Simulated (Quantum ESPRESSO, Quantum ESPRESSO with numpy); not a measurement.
# What limits the mobility in CdF2

Estimate the carrier mobilities of CdF2 from masses, dielectric constants, phonons and deformation potentials. The cell was relaxed beforehand at this level; its volume lies 4.4 % under that of the starting entry.

Program: Quantum ESPRESSO 7.5. Level of theory: DFT LDA, scalar-relativistic, plane waves, GBRV ultrasoft pseudopotentials. Results are calculated unless marked as measured.

**1. Set-up**

It takes space group Fm-3m (No. 225, cubic). Conventional cell: a = 5.307 Å, b = 5.307 Å, c = 5.307 Å, α = 90.00°, β = 90.00°, γ = 90.00°. Nearest to Cd lie 8 F at 2.30 Å. Nearest to F lie 4 Cd at 2.30 Å. Farther neighbours and most contacts between anions are not listed.

As a file:

```cif
data_structure
_symmetry_space_group_name_H-M 'Fm-3m'
_symmetry_Int_Tables_number 225
_cell_length_a 5.3075
_cell_length_b 5.3075
_cell_length_c 5.3075
_cell_angle_alpha 90.000
_cell_angle_beta 90.000
_cell_angle_gamma 90.000
_cell_volume 149.51
loop_
_atom_site_label
_atom_site_type_symbol
_atom_site_symmetry_multiplicity
_atom_site_Wyckoff_symbol
_atom_site_fract_x
_atom_site_fract_y
_atom_site_fract_z
_atom_site_occupancy
Cd1 Cd 4 a 0.00000 0.00000 0.00000 1
F1 F 8 c 0.25000 0.75000 0.75000 1
```

**2. Ground state**

The self-consistent density of the unstrained cell, on which its band runs build.

Input file scf.in:

```
&control
   calculation = 'scf'
   prefix = 'x'
   outdir = './tmp'
   pseudo_dir = './pseudo'
   tprnfor = .true.
   tstress = .true.
/
&system
   ibrav = 0
   nat = 3
   ntyp = 2
   ecutwfc = 45.0
   ecutrho = 270.0
   occupations = 'fixed'
   nbnd = 15
/
&electrons
   conv_thr = 1.0d-12
   mixing_beta = 0.7
   electron_maxstep = 100
/
ATOMIC_SPECIES
 Cd    112.4140  Cd.upf
 F      18.9984  F.upf
CELL_PARAMETERS angstrom
     0.000000000    2.653749197    2.653749197
     2.653749197    0.000000000    2.653749197
     2.653749197    2.653749197    0.000000000
ATOMIC_POSITIONS crystal
 Cd     0.000000000   0.000000000   0.000000000
 F      0.250000000   0.250000000   0.250000000
 F      0.750000000   0.750000000   0.750000000
K_POINTS automatic
 6 6 6 0 0 0
```

Run with:

```sh
> OMP_NUM_THREADS=1 mpirun -n 4 pw.x -nk 4 -in scf.in > scf.out
```

The log of the run:

```text
Program PWSCF v.7.5

     This program is part of the open-source Quantum ESPRESSO suite
     for quantum simulation of materials; please cite
         "P. Giannozzi et al., J. Phys.:Condens. Matter 21 395502 (2009);
         "P. Giannozzi et al., J. Phys.:Condens. Matter 29 465901 (2017);
         "P. Giannozzi et al., J. Chem. Phys. 152 154105 (2020);
     in publications or presentations arising from this work. More details at

     Message from routine setup:
[...]
Computing stress (Cartesian axis) and pressure

     negative rho (up, down):  2.076E-02 0.000E+00
          total   stress  (Ry/bohr**3)                   (kbar)     P=        0.74
   0.00000503   0.00000000   0.00000000            0.74        0.00        0.00
   0.00000000   0.00000503   0.00000000            0.00        0.74        0.00
   0.00000000   0.00000000   0.00000503            0.00        0.00        0.74

     Writing all to output data dir ./tmp/x.save/ :
     XML data file, charge density, pseudopotentials, collected wavefunctions

   JOB DONE.
[key lines of the parts left out:]
!    total energy              =    -211.79245036 Ry
convergence has been achieved in  10 iterations
```

Elapsed: 2.3 s, on 4 MPI ranks of Arm Neoverse V2, shared host; peak memory 0.09 GiB.

Numbers from this step:

| Item | Value |
| --- | --- |
| free energy | -2881.5831 eV |
| energy per atom | -960.5277 eV |
| volume per atom | 12.46 Å³ |
| pressure | 0.074 GPa |
| gap on the ground-state mesh | 2.934 eV |

At this level the gap is 2.93 eV on the k-mesh of the self-consistent run, which can miss the band edges.

**3. Curvature at the band edges**

The curvature is taken from levels at small steps around each extremum, in 13 directions and at two step lengths.

Input file bands.in:

```
&control
  verbosity = 'high'
   calculation = 'bands'
   prefix = 'x'
   outdir = './tmp'
   pseudo_dir = './pseudo'
/
&system
  nbnd = 22
   ibrav = 0
   nat = 3
   ntyp = 2
   ecutwfc = 45.0
   ecutrho = 270.0
   occupations = 'fixed'
/
&electrons
  diago_full_acc = .true.
  diago_thr_init = 1.0d-9
   conv_thr = 1.0d-12
   mixing_beta = 0.7
   electron_maxstep = 100
/
ATOMIC_SPECIES
 Cd    112.4140  Cd.upf
 F      18.9984  F.upf
CELL_PARAMETERS angstrom
     0.000000000    2.653749197    2.653749197
     2.653749197    0.000000000    2.653749197
     2.653749197    2.653749197    0.000000000
ATOMIC_POSITIONS crystal
 Cd     0.000000000   0.000000000   0.000000000
 F      0.250000000   0.250000000   0.250000000
 F      0.750000000   0.750000000   0.750000000
K_POINTS crystal
 159
   0.000000000  0.000000000  0.000000000 1
   0.000000000  0.003378858  0.003378858 1
   0.003378858  0.000000000  0.003378858 1
   0.003378858  0.003378858  0.000000000 1
   0.002389214  0.002389214  0.004778427 1
  -0.002389214  0.002389214  0.000000000 1
   0.002389214  0.004778427  0.002389214 1
  -0.002389214  0.000000000  0.002389214 1
      [... 151 more points cut here ...]
```

Run with:

```sh
> OMP_NUM_THREADS=1 mpirun -n 4 pw.x -nk 4 -in bands.in > bands.out
```

The log of the run:

```text
[banner, memory and clock lines left out]
Program PWSCF v.7.5

     Atomic positions and unit cell read from directory:
     ./tmp/x.save/

     Message from routine setup:
     using ibrav=0 with symmetry is DISCOURAGED, use correct ibrav instead

     G-vector sticks info

     bravais-lattice index     =            0
     lattice parameter (alat)  =       7.0921  a.u.
     unit-cell volume          =     252.2355 (a.u.)^3
     number of atoms/cell      =            3
     number of atomic types    =            2
     number of electrons       =        26.00
[...]
k =-0.0000 0.0048 0.0000 (  1243 PWs)   bands (ev):

[...]
17.4606  22.4681  24.9553  24.9565  28.7021  28.7028

          k = 0.0000-0.0000 0.0048 (  1243 PWs)   bands (ev):

[...]
17.4606  22.4681  24.9553  24.9565  28.7021  28.7028

     [... levels at further points cut ...]
          k = 0.0103-0.0103-0.0103 (  1249 PWs)   bands (ev):

   -15.7663 -14.4539  -0.7930  -0.7930  -0.7913   0.7124   0.7124   3.8231
     3.8308   3.8308   4.6017   4.6026   4.6026   7.9150  17.4476  17.4640
    17.4640  22.4854  24.9492  24.9492  28.7007  28.7019

     XML data file, pseudopotentials, collected wavefunctions
```

The job ended after 13 s (4 MPI ranks; peak memory 0.09 GiB).

This step gave:

- gap: 2.913 eV
- least direct gap at the extrema: 3.303 eV

Principal masses from central differences at 0.008 and 0.03 1/Å; none where several bands meet, where no mass tensor could be fitted or where the gap at the point is too small for a parabola; 0.04 and 0.08 1/Å away from Γ, extrapolated to zero step, since the plane-wave count jumps with k. Band extrema:

| band | point | k1 | k2 | k3 | valleys in the zone | degeneracy | E - E_VBM (eV) | direct gap there (eV) | m1 (m_e) | m2 (m_e) | m3 (m_e) | DOS mass of one valley (m_e) | conductivity mass (m_e) | non-parabolicity (1/eV) |
| --- | --- | --- | --- | --- | --- | --- | --- | --- | --- | --- | --- | --- | --- | --- |
| conduction | Γ | 0 | 0 | 0 | 1 | 1 | 2.913 | 3.303 | 0.366 | 0.366 | 0.366 | 0.366 | 0.366 | - |
| valence | W | 0.25 | -0.5 | -0.25 | 6 | 1 | 0 | 8.149 | 2.18 | 2.18 | 6.41 | 3.13 | 2.8 | - |
| valence | Γ | 0 | 0 | 0 | 1 | 3 | -0.3903 | 3.303 | - | - | - | - | - | - |

The refined gap is 2.913 eV, 22 meV under the value on the ground-state mesh, which misses an extremum.

**4. Deformation potentials**

Levels of different cells share no zero. Differences between bands need none; single edges are taken against the potential at the nuclei.

This step: DFT LDA, scalar-relativistic, plane waves, GBRV ultrasoft pseudopotentials (Quantum ESPRESSO with numpy post-processing).

Numbers from this step:

```
bulk modulus                            : 127.6 GPa
conduction volume potential             : -4.605 eV, from the electrostatic potential at the nuclei
valence volume potential                : -1.12 eV, from the electrostatic potential at the nuclei
C11                                     : 203.9 GPa
C12                                     : 88.9 GPa
C44                                     : 25.9 GPa
effective acoustic potentials           : 4.61 eV, electrons, as the scattering model takes them: the volume part, with a shear part where a uniaxial potential or b and d were obtained; below cubic symmetry the r.m.s. over the strain directions that were run, each counted once
volume deformation potential of the gap : -3.486 eV, dE_gap/dlnV
pressure coefficient of the gap         : 27.3 meV/GPa
```

Central differences at +-0.01; hydro per unit volume strain; trig: xy = yz = xz; mean over a degenerate set; potential at the nuclei: smooth potential under a Gaussian of 0.2 Å, mean over atoms; neither reference gives absolute potentials. Deformation, by row:

| strain | band | point | kx (Å⁻¹) | ky (Å⁻¹) | kz (Å⁻¹) | dE/d(strain), from the electrostatic potential at the nuclei (eV) | the same from the deepest semicore band (eV) | lowest branch less the mean (eV) | highest branch less the mean (eV) |
| --- | --- | --- | --- | --- | --- | --- | --- | --- | --- |
| hydro | conduction | Γ | 0 | 0 | 0 | -4.605 | - | - | - |
| hydro | valence | W | 0 | 0.592 | 1.184 | -1.12 | - | - | - |
| zz | conduction | Γ | 0 | 0 | 0 | -4.604 | - | - | - |
| zz | valence | W | 0 | 0.592 | 1.184 | -1.411 | - | - | - |
| zz | valence | W | 0 | 1.184 | 0.592 | -0.542 | - | - | - |
| trig | conduction | Γ | 0 | 0 | 0 | 0.024 | - | - | - |
| trig | valence | W | 0 | 0.592 | 1.184 | -0.009 | - | - | - |

One per cent more volume, by uniform scaling, moves the gap of 2.91 eV by -35 meV.

**5. Linear response at Γ**

The response to fields and displacements at Γ gives ε∞, the Born charges and the optical modes.

This step: DFT LDA, scalar-relativistic, plane waves, GBRV ultrasoft pseudopotentials (Quantum ESPRESSO 7.5).

Input file ph.in:

```
phonons
&inputph
   prefix = 'x'
   outdir = './tmp'
   fildyn = 'g.dyn'
   tr2_ph = 1.0d-16
   epsil = .true.
/
0.000000000 0.000000000 0.000000000
```

scf.in is that of step 2.

Run with:

```sh
> OMP_NUM_THREADS=1 mpirun -n 4 ph.x -nk 4 -in ph.in > ph.out
```

The log of the run:

```text
[banner, memory and clock lines left out]
Program PHONON v.7.5

     ./tmp/x.save/

     IMPORTANT: XC functional enforced from input :
     Exchange-correlation= PZ
                           (   1   1   0   0   0   0   0)
     Any further DFT definition will be discarded
     Please, verify this is what you really want

     G-vector sticks info

     negative rho (up, down):  2.076E-02 0.000E+00
     Reading collected, re-writing distributed wavefunctions in ./tmp/

     Number and degeneracy of irreps per q-point
       N         xq(1)         xq(2)         xq(3)   N irreps
[...]
freq (    1) =      -0.273996 [THz] =      -9.139528 [cm-1]
     freq (    2) =      -0.273996 [THz] =      -9.139528 [cm-1]
     freq (    3) =      -0.273996 [THz] =      -9.139528 [cm-1]
[...]
freq (    8) =       9.532056 [THz] =     317.955159 [cm-1]
     freq (    9) =       9.532056 [THz] =     317.955159 [cm-1]
 **************************************************************************

     Mode symmetry, O_h (m-3m)  point group:

     freq (   1-   3) =         -9.1  [cm-1]   --> T_1u G_15  G_4- I
     freq (   4-   6) =        239.5  [cm-1]   --> T_1u G_15  G_4- I
     freq (   7-   9) =        318.0  [cm-1]   --> T_2g G_25' G_5+ R
```

Wall time 33 s (4 MPI ranks); peak memory 0.31 GiB; 2.2 min of CPU time.

ε∞:

```
2.92 0.00 0.00
0.00 2.92 0.00
0.00 0.00 2.92
```

Born charge (rows field, columns displacement), before the sum rule (e), principal values of the symmetric part by kind of site:

| atom | atoms with these values | low | middle | high | mean |
| --- | --- | --- | --- | --- | --- |
| Cd1 | 1 | 2.45 | 2.45 | 2.45 | 2.45 |
| F2 | 2 | -1.22 | -1.22 | -1.22 | -1.22 |

In full for Cd1:

```
2.45 0.00 0.00
0.00 2.45 0.00
0.00 0.00 2.45
```

Normalised displacements of the dynamical-matrix file; no sum rule. The modes at Γ (shares of kinetic energy by element, %) (negative means imaginary):

| mode | frequency (cm⁻¹) | symmetry | Cd % | F % |
| --- | --- | --- | --- | --- |
| 1 | -9.1 | T_1u G_15 G_4- I | 75 | 25 |
| 2 | -9.1 | T_1u G_15 G_4- I | 75 | 25 |
| 3 | -9.1 | T_1u G_15 G_4- I | 75 | 25 |
| 4 | 239.5 | T_1u G_15 G_4- I | 25 | 75 |
| 5 | 239.5 | T_1u G_15 G_4- I | 25 | 75 |
| 6 | 239.5 | T_1u G_15 G_4- I | 25 | 75 |
| 7 | 318.0 | T_2g G_25' G_5+ R | 0 | 100 |
| 8 | 318.0 | T_2g G_25' G_5+ R | 0 | 100 |
| 9 | 318.0 | T_2g G_25' G_5+ R | 0 | 100 |

Displacements in mode 4 (239.5 cm⁻¹), the largest set to 1:
```
Cd1  0.13 -0.12 -0.34
F2  -0.39  0.35  1.00
F3  -0.39  0.35  1.00
```

Displacements in mode 7 (318.0 cm⁻¹), the largest set to 1:
```
Cd1  0.00  0.00  0.00
F2  -0.37  0.44  1.00
F3   0.37 -0.44 -1.00
```

The three lowest modes stand at up to 9 cm⁻¹ in size, where pure translations would give zero.

**6. Modes, infrared intensities and the static constant**

The dynamical matrix is diagonalised with the sum rule, and the modes' dipoles give the ionic part of the static constant.

Input file dynmat.in:

```
&input
   fildyn = 'g.dyn'
   asr = 'simple'
   fileig = 'dynmat.eig'
   lperm = .true.
/
```

Run with:

```sh
> dynmat.x -in dynmat.in > dynmat.out
```

The log of the run:

```text
[banner, memory and clock lines left out]
Program DYNMAT v.7.5

     Reading Dynamical Matrix from file g.dyn
     ...Force constants read
     ...epsilon and Z* read
     A direction for q was not specified:TO-LO splitting will be absent

     Polarizability (A^3 units)
     multiply by 0.609761 for Clausius-Mossotti correction
         5.710746    0.000000   -0.000000
         0.000000    5.710746    0.000000
         0.000000   -0.000000    5.710746

     IR activities are in (D/A)^2/amu units

# mode   [cm-1]    [THz]      IR
    1     -0.00   -0.0000    0.0000
[...]
... with zone-center polar mode contributions
[...]
-0.000000    7.749705    0.000000
        -0.000000    0.000000    7.749705

0    -0.000000   0.000000   )
 (  0.702883   0.000000     0.077170   0.000000     0.000000   0.000000   )
 ( -0.702883   0.000000    -0.077170   0.000000     0.000000   0.000000   )
     freq (    9) =       9.539200 [THz] =     318.193478 [cm-1]
 ( -0.000000   0.000000     0.000000   0.000000    -0.000000   0.000000   )
 ( -0.000000   0.000000    -0.000000   0.000000    -0.707107   0.000000   )
 (  0.000000   0.000000     0.000000   0.000000     0.707107   0.000000   )
 **************************************************************************
```

It took 0.47 s on 1 thread; peak memory 0.31 GiB.

Unit eigenvectors of the mass-weighted matrix after the sum rule; no LO-TO term. Modes at Γ, with each element's share of the kinetic energy:

| mode | frequency (cm⁻¹) | symmetry | Cd % | F % |
| --- | --- | --- | --- | --- |
| 1 | 0.0 | T_1u G_15 G_4- I | 75 | 25 |
| 2 | 0.0 | T_1u G_15 G_4- I | 75 | 25 |
| 3 | 0.0 | T_1u G_15 G_4- I | 75 | 25 |
| 4 | 239.8 | T_1u G_15 G_4- I | 25 | 75 |
| 5 | 239.8 | T_1u G_15 G_4- I | 25 | 75 |
| 6 | 239.8 | T_1u G_15 G_4- I | 25 | 75 |
| 7 | 318.2 | T_2g G_25' G_5+ R | 0 | 100 |
| 8 | 318.2 | T_2g G_25' G_5+ R | 0 | 100 |
| 9 | 318.2 | T_2g G_25' G_5+ R | 0 | 100 |

Each mode apart, no LO-TO term. Infrared lines, with heights relative to the strongest:

| position (cm⁻¹) | lines merged | label | IR intensity, relative |
| --- | --- | --- | --- |
| 240 | 3 | T_1u G_15 G_4- I | 100 |
| 318 | 3 | T_2g G_25' G_5+ R | 0.0 |

ε₀ (ions relaxed, fixed cell):

```
7.75 0.00 0.00
0.00 7.75 0.00
0.00 0.00 7.75
```

The highest mode in this list at Γ, 318.2 cm⁻¹, is mostly motion of F (100 % of the kinetic energy). The infrared spectrum is led by the line at 240 cm⁻¹ (T_1u G_15 G_4- I).

(Continued in part 2 of 2.)

[Launcher and loader lines and one remark on files are left out of these logs.]

[Logs are printed without paths, hosts, clocks, repeated set-up lines and the standing remarks that a program may print on its own settings, such as how far it seeks lower states.]

[Hosts, paths, dates, database ids (printed as entryN), source tags and the programs' standing remarks are cut or masked in the printed files.]
